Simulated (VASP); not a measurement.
# Bulk modulus of cubic SiC from an F–f plot, and the pressure at a withheld volume

I have pressures for cubic silicon carbide, the 3C polytype, at six volumes, and a seventh run at a smaller volume that I have kept out of the fit. I want the bulk modulus B₀ and its pressure derivative B′ from the six, and then the pressure they imply at the seventh volume. Anyone who reads pressure from a measured lattice parameter relies on such a curve, often beyond the points that fixed it.

Symmetry helps here. Both atoms sit on fixed sites, so scaling the cell is the whole of the compression, and the stress is the same along all three axes. The starting structure came from the Crystallography Open Database.

| quantity | symbol | value | unit | origin |
| --- | --- | --- | --- | --- |
| volume an atom at the scale 0.98 | V(-) | 10.1191 | Å³ | computed [1] |
| pressure there (a third of the trace of the stress) | P(-) | 4.773 | GPa | computed [1] |
| volume an atom at the scale 1 | V_c | 10.3256 | Å³ | computed [1] |
| pressure there (a third of the trace of the stress) | P_c | 0.004 | GPa | computed [1] |
| volume an atom at the scale 1.02 | V(+) | 10.5322 | Å³ | computed [1] |
| pressure there (a third of the trace of the stress) | P(+) | −4.324 | GPa | computed [1] |
| volume an atom of the withheld run | V^* | 9.7061 | Å³ | from the cell |

[1] Computed: VASP 6.6.1, plane waves and PAW, Kohn-Sham DFT, r2SCAN.

## From energy to a straight line

I measure compression by the Eulerian strain, positive when the crystal is squeezed:

f = [(V₀/V)^(2/3) − 1]/2

The energy has its minimum at f = 0, so its expansion starts with f². I stop after the cubic term, which is the one approximation in the law. It should hold while f is a few hundredths:

E = E₀ + (9/2)B₀V₀f²(1 + αf)

Differentiating gives

dE/df = 9B₀V₀f[1 + (3/2)αf]

Since V = V₀(1 + 2f)^(−3/2),

df/dV = −(1 + 2f)^(5/2)/(3V₀)

and P = −(dE/df)(df/dV) becomes

P = 3B₀f(1 + 2f)^(5/2)[1 + (3/2)αf]

To identify α I need the modulus B = −V dP/dV, which in terms of f is [(1 + 2f)/3] dP/df. To first order in f,

B = B₀[1 + (12 + 3α)f], P = 3B₀f

The ratio of their slopes is B′ = 4 + α, so α = B′ − 4. Dividing the known factor out of P defines the normalised stress:

F = P/[3f(1 + 2f)^(5/2)] = B₀ + (3/2)B₀(B′ − 4)f

The intercept is B₀. The line is level for B′ = 4, rises for a larger B′ and falls for a smaller one.

## The volume of zero pressure

Every f needs V₀ first. I pass a parabola through the three middle runs. Their spacing is almost equal, so the outer two give the slope at the centre:

D₁ = (−4.324 − 4.773)/(10.5322 − 10.1191) = −22.02 GPa/Å³

The curvature is twice the second divided difference:

D₂ = 2 × [(−4.324 − 0.004)/(10.5322 − 10.3256) − (0.004 − 4.773)/(10.3256 − 10.1191)]/(10.5322 − 10.1191) = 10.4 GPa/Å⁶

Setting the parabola to zero, and using the linear root inside the small quadratic term, gives

V₀ = V_c − P_c/D₁ − D₂(P_c/D₁)²/(2D₁)

V₀ = 10.3256 − 0.004/(−22.02) − 10.4 × [0.004/(−22.02)]²/[2 × (−22.02)] = 10.3258 Å³

The curvature term does not reach the printed digits. As a check, V₀ times |D₁| is roughly 230 GPa, so the intercept should land near there.

## The plot

I leave the central run out of the line. Its P and f are both nearly zero, and their ratio would be mostly rounding error. For the smallest fitted volume, 9.9126 Å³ at 10.033 GPa:

f = [(10.3258/9.9126)^(2/3) − 1]/2 = 0.01380

F = 10.033/[3 × 0.01380 × (1 + 2 × 0.01380)^(5/2)] = 226.4 GPa

The other rows follow in the same way, with f rounded before F is formed.

Runs in the fit, with the Eulerian strain and the normalised stress; u = 100f less its mean, w = F less its mean; the sums of the last two columns are S_xx and S_xy (computed: VASP 6.6.1, plane waves and PAW, Kohn-Sham DFT, r2SCAN):

| V (Å³ an atom) | P (GPa) | 100f | F (GPa) | u | w | u² | u·w |
| --- | --- | --- | --- | --- | --- | --- | --- |
| 9.9126 | 10.033 | 1.380 | 226.4 | 1.7382 | −0.68 | 3.0213 | −1.1820 |
| 10.1191 | 4.773 | 0.679 | 226.5 | 1.0372 | −0.58 | 1.0758 | −0.6016 |
| 10.5322 | −4.324 | −0.655 | 227.4 | −0.2968 | 0.32 | 0.0881 | −0.0950 |
| 10.7387 | −8.249 | −1.290 | 227.5 | −0.9318 | 0.42 | 0.8683 | −0.3914 |
| 10.9452 | −11.806 | −1.905 | 227.6 | −1.5468 | 0.52 | 2.3926 | −0.8043 |
| sum |  | −1.791 | 1135.4 |  |  | 7.4461 | −3.0743 |
| mean |  | −0.3582 | 227.08 |  |  |  |  |

With X = 100f, I minimise the sum of (F − a − bX)². Setting its derivatives with respect to a and b to zero gives b = S_xy/S_xx and a = F̄ − bX̄:

b = −3.0743/7.4461 = −0.413 GPa

B₀ = a = 227.08 − (−0.413) × (−0.3582) = 226.93 GPa

The slope in f itself is 100b, so

B′ = 4 + 2 × 100 × (−0.413)/(3 × 226.93) = 3.88

Residuals of the line, F less (intercept + slope × 100f) (arithmetic):

| 100f | F | line | residual |
| --- | --- | --- | --- |
| 1.380 | 226.4 | 226.36 | 0.04 |
| 0.679 | 226.5 | 226.65 | −0.15 |
| −0.655 | 227.4 | 227.20 | 0.20 |
| −1.290 | 227.5 | 227.46 | 0.04 |
| −1.905 | 227.6 | 227.72 | −0.12 |

The scatter is the root of the summed squared residuals over 5 − 2 = 3:

s = 0.16 GPa

The two largest residuals belong to the two rows nearest V₀, where half a unit in the last digit of 100f already moves F by nearly 0.2 GPa. Much of s is therefore my own rounding, and it hides a pattern. With f unrounded in every row, the residuals shrink and form a shallow arc: F lies below the line at both ends and above it in the two rows of moderate expansion. The prediction below uses the line as tabled, from the rounded f.

## The withheld volume

At V∗ = 9.7061 Å³:

100f∗ = 100 × [(10.3258/9.7061)^(2/3) − 1]/2 = 2.106

c∗ = 3f∗(1 + 2f∗)^(5/2) = 3 × 0.02106 × (1 + 2 × 0.02106)^(5/2) = 0.07004

P∗ = 0.07004 × (226.93 − 0.413 × 2.106) = 15.833 GPa

To see what the slope contributes, I keep the intercept and set B′ = 4:

P∗₂ = 0.07004 × 226.93 = 15.894 GPa

This is an extrapolation, so I want a yardstick for it. If each point scatters independently by s, the mean of F has variance s²/n and the slope s²/S_xx. The slope's share is multiplied by the squared distance from the centre, and the new point adds its own s²:

σ_pred = s√[1 + 1/n + (X∗ − X̄)²/S_xx]

σ_pred = 0.16 × √[1 + 1/5 + (2.106 + 0.3582)²/7.4461] = 0.23 GPa

σ_P = 0.07004 × 0.23 = 0.016 GPa

The runs are deterministic, so this is a measure of size and not a probability. It is also wider than the runs alone would make it, because s contains the rounding of f.

| step | symbol | value | unit |
| --- | --- | --- | --- |
| slope of P in V at the middle row | D_1 | −22.02 | GPa/Å³ |
| curvature of P in V | D_2 | 10.4 | GPa/Å⁶ |
| volume of zero pressure | V_0 | 10.3258 | Å³ |
| slope of F in 100f | b | −0.413 | GPa |
| bulk modulus, the intercept | B_0 | 226.93 | GPa |
| scatter about the line | s | 0.16 | GPa |
| pressure derivative | B' | 3.88 | – |
| 100f at the withheld volume | 100f^* | 2.106 | – |
| factor that turns F into P there | c^* | 0.07004 | – |
| predicted pressure, third order | P^* | 15.833 | GPa |
| predicted pressure with B' fixed at 4 (a level line at the intercept) | P^*_2 | 15.894 | GPa |
| standard error of F at the withheld strain | σ_pred | 0.23 | GPa |
| the same as a pressure | σ_P | 0.016 | GPa |

| quantity | estimate | reference | unit | estimate less reference |
| --- | --- | --- | --- | --- |
| pressure at the withheld volume, third-order line | 15.833 | 15.829 (a) | GPa | +0.0040 (+0.0 %) |
| pressure there, second order (B' = 4) | 15.894 | 15.829 (a) | GPa | +0.065 (+0.4 %) |
| bulk modulus, against a third-order fit to the total energies of all seven volumes | 226.93 | 226.8 (b) | GPa | +0.13 (+0.1 %) |
| pressure derivative, against that fit | 3.88 | 3.86 (b) | – | +0.020 (+0.5 %) |
| volume of zero pressure, against the minimum of that fit | 10.3258 | 10.328 (b) | Å³ | −0.0022 (−0.0 %) |
| bulk modulus, against measurement (bulk modulus B) | 226.93 | 225 (c) | GPa | +1.9 (+0.9 %) |

(a) Full calculation of the withheld volume, by VASP 6.6.1, plane waves and PAW, Kohn-Sham DFT, r2SCAN.

(b) Full calculation: VASP 6.6.1, plane waves and PAW, Birch-Murnaghan fit, r2SCAN.

(c) Measured: "Thermal Expansion of 3C-SiC Obtained from In-Situ X-ray Diffraction at High Temperature and First-Principal Calculations" (2022, PubMed Central 9505936); quoted earlier experiment; quoted from earlier work; slightly different from the 221 GPa implied by the listed elastic constants.

## What the comparison tells me

The third-order line comes within 0.004 GPa of the withheld run, but my rounding flatters that figure. With f unrounded, the predicted pressure rises slightly and σ_P shrinks, so that the miss is larger than σ_P. It remains a small fraction of one per cent, and its sign fits the arc: where the plot bends down under compression, a straight line runs too high. With B′ = 4 the pressure is 0.065 GPa too high, several times the third-order miss with or without the rounding, so the small negative slope is real information. This tests the law against the same r2SCAN calculation, not r2SCAN against nature.

B₀ and B′ also agree with the fit to the total energies. The difference of 0.02 in B′ would tilt the line by only about 0.2 GPa across the fitted range, roughly what the rounding of f can do to a single F near V₀.

The two zero-pressure volumes differ by 0.0022 Å³, equivalent to about 0.05 GPa. That is small beside the pressures fitted, but well above σ_P. The energy differences between neighbouring runs show nearly the same pressure offset at every volume, as a Pulay stress from the finite basis would give, so it is not an error of the energy fit. Taking V₀ from the energies would have shifted F by more than 2 GPa in the rows nearest V₀, down on the compressed side and up on the stretched side, bending the line into a hyperbola. V₀ has to come from the same pressures as the plot.

The measured modulus, 225 GPa, is an earlier experimental value quoted in the 2022 paper named in the table. The elastic constants listed there imply 221 GPa. My 226.93 GPa lies above both, but its distance from the measured value, 1.9 GPa, is smaller than the gap between the two. Mine is for a static lattice; zero-point motion and heat normally soften a crystal, so this agreement does not certify the functional to one per cent.

## Using the curve as a pressure gauge

In a diamond-anvil cell, I would put a grain of 3C-SiC beside the sample, measure its volume by X-ray diffraction, and read P from V/V₀. V₀ should be the grain's own measured volume at zero pressure, so that the functional's error in volume largely cancels.

Near 16 GPa the modulus, about B₀ + B′P, has risen to roughly 290 GPa, so an error of 0.1 % in V/V₀ costs about 0.3 GPa. An error of 1 % in B₀ costs about 0.16 GPa. For a gauge good to 0.5 GPa, both are bearable, and even B′ = 4 would do. For one good to 0.05 GPa, the fit is precise enough, but B₀ would need a calibration by experiment and the volume ratio an accuracy of about 0.01 %.

I would not carry the line to much larger strains without further runs. The plot already bends slightly within the fitted range, and the omitted quartic energy term grows faster than the terms kept. No curve of this kind can cross the transition to the rock-salt structure, which lies at far higher pressure.

Measured cost of this study's runs, whether or not they are used above (VASP, SiC, 2 atoms, cutoff 520 eV), all on 2 MPI ranks of Intel Xeon 6975P-C (Granite Rapids), shared host:

| run | level | k-mesh | runs | wall time |
| --- | --- | --- | --- | --- |
| cell relaxation | r2SCAN | 9×9×9 | 1 | 9.2 s |
| SCF | r2SCAN | 9×9×9 | 4 | 4.8 to 5.4 s each |
| SCF and bands | r2SCAN | 9×9×9 | 1 | 16 s |
| SCF and DOS | r2SCAN | 13×13×13 | 1 | 13 s |
| SCF and optical response | r2SCAN | 13×13×13 | 1 | 17 s |
| SCF | r2SCAN | 5×5×5 | 1 | 3 s |
| SCF and bands | HSE06 | 5×5×5 | 1 | 43 s |
